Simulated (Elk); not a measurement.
## Sr2CrO4: moments or none

Wanted: the moments of Sr2CrO4 and the energy gained by spin polarisation.

Method: PBE with U = 3.50 eV on Cr d; all-electron APW+lo, Dirac cores, scalar-relativistic bands, in Elk 11.2.3 (patched build).

### 1. Starting point

The structure is tetragonal, space group I4/mmm (No. 139). The conventional cell has a = 3.772 Å, b = 3.772 Å, c = 12.632 Å, α = 90.00°, β = 90.00°, γ = 90.00°. Nearest to Sr lie 9 O at 2.49 to 2.67 Å. Cr has 6 O at 1.89 to 1.97 Å nearest. O has 1 Cr at 1.97 Å and 5 Sr at 2.49 to 2.67 Å nearest. Nearest to O lie 2 Cr at 1.89 Å and 4 Sr at 2.64 Å. Farther neighbours and most contacts between anions are not listed.

The cell comes from a database of computed structures and need not be the stable phase.

### 2. Start 1: ferro +

Parallel moments need no larger cell; this start tests for a ferromagnetic state only. A Hubbard term is added for the open shell, at a value in common use.

Moments are seeded by fields in the spheres (the last three columns under atoms), set against the wanted direction and reduced each loop.

File elk.in:

```
tasks
  0

xctype
  20

rgkmax
  7.0

nempty
  8

swidth
  0.001837

reducebf
  0.6

epsengy
  1e-05

maxscl
  100

lmaxi
  3

lmaxo
  10

lmaxapw
  10

spinpol
  .true.

sppath
  './'

avec
  -3.56431066293 3.56431066293 11.93586460181
  3.56431066293 -3.56431066293 11.93586460181
  3.56431066293 3.56431066293 -11.93586460181

atoms
  3
  'Sr.in'
  2
  0.6462802200 0.6462802200 0.0000000000   0.000000 0.000000 0.000000
  0.3537197800 0.3537197800 0.0000000000   0.000000 0.000000 0.000000
  'Cr.in'
  1
  0.0000000000 0.0000000000 0.0000000000   0.000000 0.000000 -0.300000
  'O.in'
  4
  0.8436843200 0.8436843200 0.0000000000   0.000000 0.000000 0.000000
  0.1563156800 0.1563156800 0.0000000000   0.000000 0.000000 0.000000
  0.5000000000 0.0000000000 0.5000000000   0.000000 0.000000 0.000000
  0.0000000000 0.5000000000 0.5000000000   0.000000 0.000000 0.000000

ngridk
  8 8 8

dft+u
  1 1
  2 2 0.128623 0.000000
```

The run is started by

```
$ OMP_NUM_THREADS=4 elk
```

Numbers of over 12 decimals in the logs are rounded to 6 here.

Log:

```text
Warning(init1): few empty states an atom for a second variation :    8.000000000
 they are its basis, with spin, DFT+U, afieldc (12 by default), in Hartree-Fock and RDMFT; 30 and more for pressures

--- INFO.OUT ---
┌─────────────────────────┐
│ Elk code version 11.2.3 │
└─────────────────────────┘

All units are atomic (Hartree, Bohr, etc.)

┌─────────────────────────────────────────────────┐
│ Ground-state run starting from atomic densities │
└─────────────────────────────────────────────────┘

Lattice vectors :
  -3.564310663       3.564310663       11.93586460
   3.564310663      -3.564310663       11.93586460
   3.564310663       3.564310663      -11.93586460

Reciprocal lattice vectors :
 -0.3375855426E-16  0.8814025910      0.2632061236
  0.8814025910     -0.3375855426E-16  0.2632061236
  0.8814025910      0.8814025910     -0.5027331108E-17

Unit cell volume      :    606.5477200
Brillouin zone volume :   0.4089541602

Muffin-tin inner radius fraction :   0.1000000000E-01

Nuclei treated as point charges

Species : 1 (Sr)
 parameters loaded from : Sr.in
 name : strontium
 nuclear charge    :   -38.00000000
 electronic charge :    38.00000000
 atomic mass :    159721.4892
 muffin-tin radius :    2.600000000
 number of radial points in muffin-tin :   1193
 inner part over the whole radius :   0.9909106339E-02
 number on inner part of muffin-tin    :    847
 approximate nuclear radius :   0.8067967193E-04
 number of mesh points to nuclear radius :    415
 atomic positions (lattice), magnetic fields (Cartesian) :
  1 :  -0.35371978 -0.35371978  0.00000000    0.00000000  0.00000000  0.00000000
  2 :   0.35371978  0.35371978  0.00000000    0.00000000  0.00000000  0.00000000

Species : 2 (Cr)
 parameters loaded from : Cr.in
 name : chromium
 nuclear charge    :   -24.00000000
 electronic charge :    24.00000000
 atomic mass :    94783.09202
 muffin-tin radius :    2.008177522
 number of radial points in muffin-tin :    993
 inner part over the whole radius :   0.9919370139E-02
 number on inner part of muffin-tin    :    696
 approximate nuclear radius :   0.6987106690E-04
 number of mesh points to nuclear radius :    332
 atomic positions (lattice), magnetic fields (Cartesian) :
  1 :   0.00000000  0.00000000  0.00000000    0.00000000  0.00000000 -0.30000000

Species : 3 (O)
 parameters loaded from : O.in
 name : oxygen
 nuclear charge    :   -8.000000000
 electronic charge :    8.000000000
 atomic mass :    29165.12205
 muffin-tin radius :    1.506133141
 number of radial points in muffin-tin :    593
 inner part over the whole radius :   0.9779402460E-02
 number on inner part of muffin-tin    :    405
 approximate nuclear radius :   0.5115538663E-04
 number of mesh points to nuclear radius :    175
 atomic positions (lattice), magnetic fields (Cartesian) :
  1 :  -0.15631568 -0.15631568  0.00000000    0.00000000  0.00000000  0.00000000
  2 :   0.15631568  0.15631568  0.00000000    0.00000000  0.00000000  0.00000000
  3 :   0.50000000  0.00000000  0.50000000    0.00000000  0.00000000  0.00000000
  4 :   0.00000000  0.50000000  0.50000000    0.00000000  0.00000000  0.00000000

Total number of atoms per unit cell :    7
Total muffin-tin volume :    238.4125547
 ratio of muffin-tin to unit cell volume :   0.3930647940

Spin treatment :
 spin-polarised
 global magnetic field (Cartesian) :    0.000000000       0.000000000       0.000000000
 collinear magnetisation in z-direction

Number of Bravais lattice symmetries :   16
Number of crystal symmetries         :   16
Crystal has inversion symmetry
Real symmetric eigensolver will be used

k-point grid :      8     8     8
k-point offset :    0.000000000       0.000000000       0.000000000
k-point set is reduced with full crystal symmetry group
Total number of k-points :       59

Muffin-tin radius times maximum |G+k| :    7.000000000
 using average radius
Maximum |G+k| for APW functions       :    3.702945177
Maximum (1/2)|G+k|²                   :    6.855901494
Maximum |G| for potential and density :    12.00000000
Constant for pseudocharge density :    8
 order of it for each species :   15  15  15
 order of it for pair densities of each species (exact exchange by exxq0 0: 19) :   15  11   5
Radial integration step length :    1

G-vector grid sizes :     50    50    50
Number of G-vectors :    17737

Maximum angular momentum used for
 APW functions            :   10
 outer part of muffin-tin :   10
 inner part of muffin-tin :    3

Total nuclear charge    :   -132.0000000
Total core charge       :    74.00000000
Total valence charge    :    58.00000000
Total excess charge     :    0.000000000
Total electronic charge :    132.0000000

Effective Wigner radius, rₛ :    1.031337505

Number of empty states         :     56
Total number of valence states :    172
Total number of core states    :     74

Third-order local-orbitals added for an l without core states : T
Total number of local-orbitals :     71

Exchange-correlation functional :     20     0     0
 Perdew-Burke-Ernzerhof, Phys. Rev. Lett. 77, 3865 (1996)
 gradient requirement :    1
 generalised gradient approximation (GGA)

DFT+U calculation
 fully localised limit (FLL)
 see Phys. Rev. B 52, R5467 (1995)
 species : 2 (Cr), l = 2, U =   0.12862300, J =   0.00000000

Smearing type :    3
 Fermi-Dirac
Smearing width :   0.1837000000E-02
Effective electronic temperature (K) :    580.0787206

Mixing type :    3
 Broyden mixing, J. Phys. A: Math. Gen. 17, L317 (1984)

Kohn-Sham potential initialised from atomic data

┌──────────────────────────────┐
│ Self-consistent loop started │
└──────────────────────────────┘

┌─────────────────┐
│ Loop number : 1 │
└─────────────────┘

Energies :
 Fermi                       :     0.271103
 sum of occupied eigenvalues :     -4510.9733371228
 electron kinetic            :      7910.3631942757
 core electron kinetic       :      7653.9006408945
 Coulomb                     :     -15328.999633632
 Coulomb potential           :     -12040.105594348
 nuclear-nuclear             :     -1010.4538046483
 electron-nuclear            :     -16618.955017672
 Hartree                     :      2300.4091886887
 Madelung                    :     -9308.9468364579
 xc potential                :     -381.16113154972
 xc effective B-field        :    -0.63666420155843E-01
 external B-field            :      0.000000
 exchange                    :     -287.94812709839
 correlation                 :     -5.963630
 DFT+U                       :     0.49604908129706E-01
 electron entropic           :    -0.74081280562562E-03
 total energy                :     -7712.4993326896
 (external B-field energy excluded from total)

[...]
xc potential                :     -380.33160181778
 xc effective B-field        :    -0.69282645117643E-01
 external B-field            :      0.000000
 exchange                    :     -287.96156801112
 correlation                 :     -5.962898
 DFT+U                       :     0.52093338630335E-01
 electron entropic           :    -0.73269307514400E-03
 total energy                :     -7713.4300500880
 (external B-field energy excluded from total)

Density of states at Fermi energy :    67.16517829
 (states/Hartree/unit cell)

Estimated indirect band gap :   0.3183321295E-03
 from k-point 10 to k-point 4
Estimated direct band gap   :   0.1040613525E-02
 at k-point 44

Charges :
 core                        :    74.00000000
 valence                     :    58.00000000
 interstitial                :    10.09199387
 muffin-tins (core leakage)
  species : 1 (Sr)
   atom 1                    :    35.95866382     (  0.2945544855E-04)
   atom 2                    :    35.95866382     (  0.2945544855E-04)
  species : 2 (Cr)
   atom 1                    :    20.25420896     ( -0.2104022467E-06)
  species : 3 (O)
   atom 1                    :    7.393797428     (  0.7411094116E-07)
   atom 2                    :    7.393797428     (  0.7411094116E-07)
   atom 3                    :    7.474437336     (  0.7558351056E-07)
   atom 4                    :    7.474437336     (  0.7558351056E-07)
 total in muffin-tins        :    121.9080061
 total calculated charge     :    131.9999761
 total charge                :    132.0000000
 error                       :   0.2387385609E-04

Moments :
 interstitial                :   0.4062739595
 muffin-tins
  species : 1 (Sr)
   atom 1                    :   0.2281098634E-01
   atom 2                    :   0.2281098634E-01
  species : 2 (Cr)
   atom 1                    :    1.500079051
  species : 3 (O)
   atom 1                    :   0.9000907509E-02
   atom 2                    :   0.9000907509E-02
   atom 3                    :   0.7403258210E-02
   atom 4                    :   0.7403258210E-02
 total in muffin-tins        :    1.578509355
 total moment                :    1.984783315

RMS change in Kohn-Sham potential (target) :    1.921575099     (  0.1000000000E-05)
Absolute change in total energy (target)   :   0.9307173984     (  0.1000000000E-04)

[... loops 3 to 26 left out ...]

┌──────────────────┐
│ Loop number : 27 │
└──────────────────┘

Energies :
 Fermi                       :     0.244478
 sum of occupied eigenvalues :     -4496.8410517930
 electron kinetic            :      7914.4157982207
 core electron kinetic       :      7652.6227962847
 Coulomb                     :     -15332.664852867
 Coulomb potential           :     -12029.488936341
 nuclear-nuclear             :     -1010.4538046483
 electron-nuclear            :     -16636.680998434
 Hartree                     :      2314.4699502154
 Madelung                    :     -9317.9203846961
 xc potential                :     -381.66424156913
 xc effective B-field        :    -0.103672
 external B-field            :      0.000000
 exchange                    :     -287.70244805951
 correlation                 :     -5.991888
 DFT+U                       :     0.120951
 electron entropic           :    -0.54743848542226E-03
 total energy                :     -7711.8229872191
 (external B-field energy excluded from total)

Density of states at Fermi energy :    48.23449237
 (states/Hartree/unit cell)

Estimated indirect band gap :   0.5266951526E-03
 from k-point 59 to k-point 27
Estimated direct band gap   :   0.1652187106E-02
 at k-point 19

Charges :
 core                        :    74.00000000
 valence                     :    58.00000000
 interstitial                :    10.66133183
 muffin-tins (core leakage)
  species : 1 (Sr)
   atom 1                    :    36.06947124     (  0.2868762868E-04)
   atom 2                    :    36.06947124     (  0.2868762868E-04)
  species : 2 (Cr)
   atom 1                    :    21.73328549     ( -0.2105989516E-06)
  species : 3 (O)
   atom 1                    :    6.828588386     (  0.8173283250E-07)
   atom 2                    :    6.828588386     (  0.8173283250E-07)
   atom 3                    :    6.904631713     (  0.8536527263E-07)
   atom 4                    :    6.904631713     (  0.8536527263E-07)
 total in muffin-tins        :    121.3386682
 total calculated charge     :    131.9999669
 total charge                :    132.0000000
 error                       :   0.3305586529E-04

Moments :
 interstitial                :   0.1601995121
 muffin-tins
  species : 1 (Sr)
   atom 1                    :   0.7025887565E-03
   atom 2                    :   0.7025887565E-03
  species : 2 (Cr)
   atom 1                    :    1.905718747
  species : 3 (O)
   atom 1                    :   0.1166089705E-01
   atom 2                    :   0.1166089705E-01
   atom 3                    :  -0.4526768872E-01
   atom 4                    :  -0.4526768872E-01
 total in muffin-tins        :    1.839910341
 total moment                :    2.000109853

RMS change in Kohn-Sham potential (target) :   0.2418600367E-06 (  0.1000000000E-05)
Absolute change in total energy (target)   :   0.7142368304E-05 (  0.1000000000E-04)

Convergence targets achieved

┌──────────────────┐
│ Loop number : 28 │
└──────────────────┘

Energies :
 Fermi                       :     0.244478
 sum of occupied eigenvalues :     -4496.8410478010
 electron kinetic            :      7914.4157975597
 core electron kinetic       :      7652.6227977271
 Coulomb                     :     -15332.664849820
 Coulomb potential           :     -12029.488942109
 nuclear-nuclear             :     -1010.4538046483
 electron-nuclear            :     -16636.680986567
 Hartree                     :      2314.4699413957
 Madelung                    :     -9317.9203787650
 xc potential                :     -381.66423101744
 xc effective B-field        :    -0.103672
 external B-field            :      0.000000
 exchange                    :     -287.70244800269
 correlation                 :     -5.991888
 DFT+U                       :     0.120951
 electron entropic           :    -0.54743761498286E-03
 total energy                :     -7711.8229847677
 (external B-field energy excluded from total)

Density of states at Fermi energy :    48.23443262
 (states/Hartree/unit cell)

Estimated indirect band gap :   0.5267889900E-03
 from k-point 59 to k-point 27
Estimated direct band gap   :   0.1652203402E-02
 at k-point 19

Charges :
 core                        :    74.00000000
 valence                     :    58.00000000
 interstitial                :    10.66133181
 muffin-tins (core leakage)
  species : 1 (Sr)
   atom 1                    :    36.06947122     (  0.2868762767E-04)
   atom 2                    :    36.06947122     (  0.2868762767E-04)
  species : 2 (Cr)
   atom 1                    :    21.73328495     ( -0.2105990280E-06)
  species : 3 (O)
   atom 1                    :    6.828588883     (  0.8173281052E-07)
   atom 2                    :    6.828588883     (  0.8173281052E-07)
   atom 3                    :    6.904631520     (  0.8536499019E-07)
   atom 4                    :    6.904631520     (  0.8536499019E-07)
 total in muffin-tins        :    121.3386682
 total calculated charge     :    131.9999669
 total charge                :    132.0000000
 error                       :   0.3305586506E-04

Moments :
 interstitial                :   0.1601999320
 muffin-tins
  species : 1 (Sr)
   atom 1                    :   0.7026311068E-03
   atom 2                    :   0.7026311068E-03
  species : 2 (Cr)
   atom 1                    :    1.905720001
  species : 3 (O)
   atom 1                    :   0.1166080378E-01
   atom 2                    :   0.1166080378E-01
   atom 3                    :  -0.4526847823E-01
   atom 4                    :  -0.4526847823E-01
 total in muffin-tins        :    1.839909915
 total moment                :    2.000109846

┌──────────────────────────────┐
│ Self-consistent loop stopped │
└──────────────────────────────┘

Wrote STATE.OUT
```

The job ended after 39 min (4 threads of Arm Neoverse V1, shared host; peak memory 0.83 GiB; 2.5 h of CPU time).

Spin moment in the muffin-tin sphere by atom:

```tsv
atom	spin moment in the muffin-tin sphere (μB)
Sr1	0.00
Sr2	0.00
Cr3	1.91
O4	0.01
O5	0.01
O6	-0.05
O7	-0.05
```

This step gave:

| Item | Value |
| --- | --- |
| density of states at the Fermi level | 1.773 states/eV/cell |
| moment between the spheres | 0.1602 μB |
| magnetization | 2.000 μB |
| final state | ferromagnetic |

After 28 cycles the largest moment stands at 1.91 μB.

(Part 1 of 2 ends here.)

[Logs and program files are shortened in this print: banners, set-up blocks, solver, clock and traceback lines can be left out without a mark of their own.]

[Logs are printed without paths, hosts, clocks, repeated set-up lines and the standing remarks that a program may print on its own settings, such as how far it seeks lower states.]

[Hosts, paths, dates, database ids (printed as entryN), source tags and the programs' standing remarks are cut or masked in the printed files.]

[Where a cell is said to come from a database of computed structures, the database is the Materials Project.]
